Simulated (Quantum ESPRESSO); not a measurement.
Two runs for the P K edge of atom 2 in MoP (P-6m2). Run A: Quantum ESPRESSO XSpectra, PBE, excited-electron core hole (neutral cell), 12-atom cell with 5.6 Å between holes, 6×6×5 k points, dipole transitions, Lorentzian half width 0.4 eV. Run B differs in one choice.

Energy from the energy zero of the input (xe0, at the border of filled and empty states); intensity scaled to a mean of 1 over the first 20 eV:

| E (eV) | A | B |
| --- | --- | --- |
| -2.0 | 0.07 | 0.08 |
| -1.5 | 0.10 | 0.11 |
| -1.0 | 0.14 | 0.17 |
| -0.5 | 0.23 | 0.31 |
| 0.0 | 0.50 | 0.73 |
| 0.5 | 0.89 | 1.12 |
| 1.0 | 1.38 | 1.36 |
| 1.5 | 1.62 | 1.66 |
| 2.0 | 1.46 | 1.66 |
| 2.5 | 1.62 | 1.60 |
| 3.0 | 1.72 | 1.42 |
| 3.5 | 1.53 | 1.08 |
| 4.0 | 1.32 | 0.82 |
| 4.5 | 1.14 | 0.56 |
| 5.0 | 0.87 | 0.60 |
| 5.5 | 0.73 | 0.77 |
| 6.0 | 0.62 | 0.90 |
| 6.5 | 0.67 | 0.90 |
| 7.0 | 0.76 | 1.03 |
| 7.5 | 0.79 | 1.20 |
| 8.0 | 0.90 | 1.11 |
| 8.5 | 0.99 | 0.84 |
| 9.0 | 1.13 | 0.89 |
| 9.5 | 1.05 | 1.15 |
| 10.0 | 0.99 | 1.27 |
| 10.5 | 1.06 | 1.17 |
| 11.0 | 1.14 | 1.06 |
| 11.5 | 1.06 | 1.09 |
| 12.0 | 0.93 | 1.03 |
| 12.5 | 0.89 | 0.89 |
| 13.0 | 0.84 | 0.67 |
| 13.5 | 0.74 | 0.60 |
| 14.0 | 0.73 | 0.60 |
| 14.5 | 0.62 | 0.56 |
| 15.0 | 0.49 | 0.67 |
| 15.5 | 0.55 | 0.78 |
| 16.0 | 0.57 | 1.00 |
| 16.5 | 0.63 | 1.25 |
| 17.0 | 0.85 | 1.13 |
| 17.5 | 1.09 | 0.92 |
| 18.0 | 1.18 | 0.95 |
| 18.5 | 1.19 | 0.98 |
| 19.0 | 1.18 | 0.92 |
| 19.5 | 1.32 | 0.89 |
| 20.0 | 1.12 | 0.94 |
| 20.5 | 0.94 | 0.91 |
| 21.0 | 0.97 | 0.85 |
| 21.5 | 0.91 | 0.75 |
| 22.0 | 0.81 | 0.66 |
| 22.5 | 0.76 | 0.79 |
| 23.0 | 0.73 | 0.88 |
| 23.5 | 0.77 | 0.98 |
| 24.0 | 0.85 | 0.81 |
| 24.5 | 0.85 | 0.71 |
| 25.0 | 0.84 | 0.77 |
| 25.5 | 0.83 | 0.85 |
| 26.0 | 0.76 | 0.88 |
| 26.5 | 0.78 | 0.86 |
| 27.0 | 0.83 | 0.88 |
| 27.5 | 0.97 | 0.89 |
| 28.0 | 1.05 | 0.88 |
| 28.5 | 0.99 | 0.88 |
| 29.0 | 0.91 | 0.86 |
| 29.5 | 0.79 | 0.81 |
| 30.0 | 0.79 | 0.77 |
| 30.5 | 0.90 | 0.69 |
| 31.0 | 0.91 | 0.63 |
| 31.5 | 0.79 | 0.58 |
| 32.0 | 0.68 | 0.60 |

Q: What was changed?
a) the size of the supercell
b) the plane-wave cutoff
c) the volume of the cell
d) the radius of the reconstruction

(a): run B changes the supercell atoms from 12 to 2, and the k mesh follows the cell. Against the first run the r.m.s. difference is 25 %. The highest intensity below 16 eV goes from 2.8 eV (1.74) to 1.7 eV (1.69). Other settings could leave a like mark; this is the one that was changed.

Wall times in the study that this comes from, which may hold more runs than are used here (PBE, MoP, cutoff 49 Ry), all on 4 MPI ranks of Intel Xeon Platinum 8488C (Sapphire Rapids), shared host:

| program | run | atoms | k-mesh | core hole | wall time |
| --- | --- | --- | --- | --- | --- |
| Quantum ESPRESSO's pw.x | SCF | 2 | 10×10×8 | – | 5.7 s |
| Quantum ESPRESSO's pw.x | SCF | 12 | 5×5×4 | XCH | 46 s |
| Quantum ESPRESSO's xspectra.x | absorption spectrum | 12 | 6×6×5 | XCH | 4.8 min |
| Quantum ESPRESSO's pw.x | SCF (altered settings) | 2 | 8×9×9 | XCH | 4.6 s |
| Quantum ESPRESSO's xspectra.x | absorption spectrum (altered settings) | 2 | 9×11×11 | XCH | 57 s |

Each time is that of one step. Some steps read the files of earlier runs, which need not all be listed here.

[Hosts, paths, dates, database ids (printed as entryN), source tags and the programs' standing remarks are cut or masked in the printed files.]

[Lists of maxima count a maximum above −3 eV only where it reaches 4 % of the highest in the window and stands out from its surroundings by 2 % of it (1.5 % where it reaches 55 %); shoulders and weaker maxima are passed over, and of the rest the first, up to two pre-edge ones and the few strongest are named.]

[This study's Quantum ESPRESSO runs used version 7.5.]
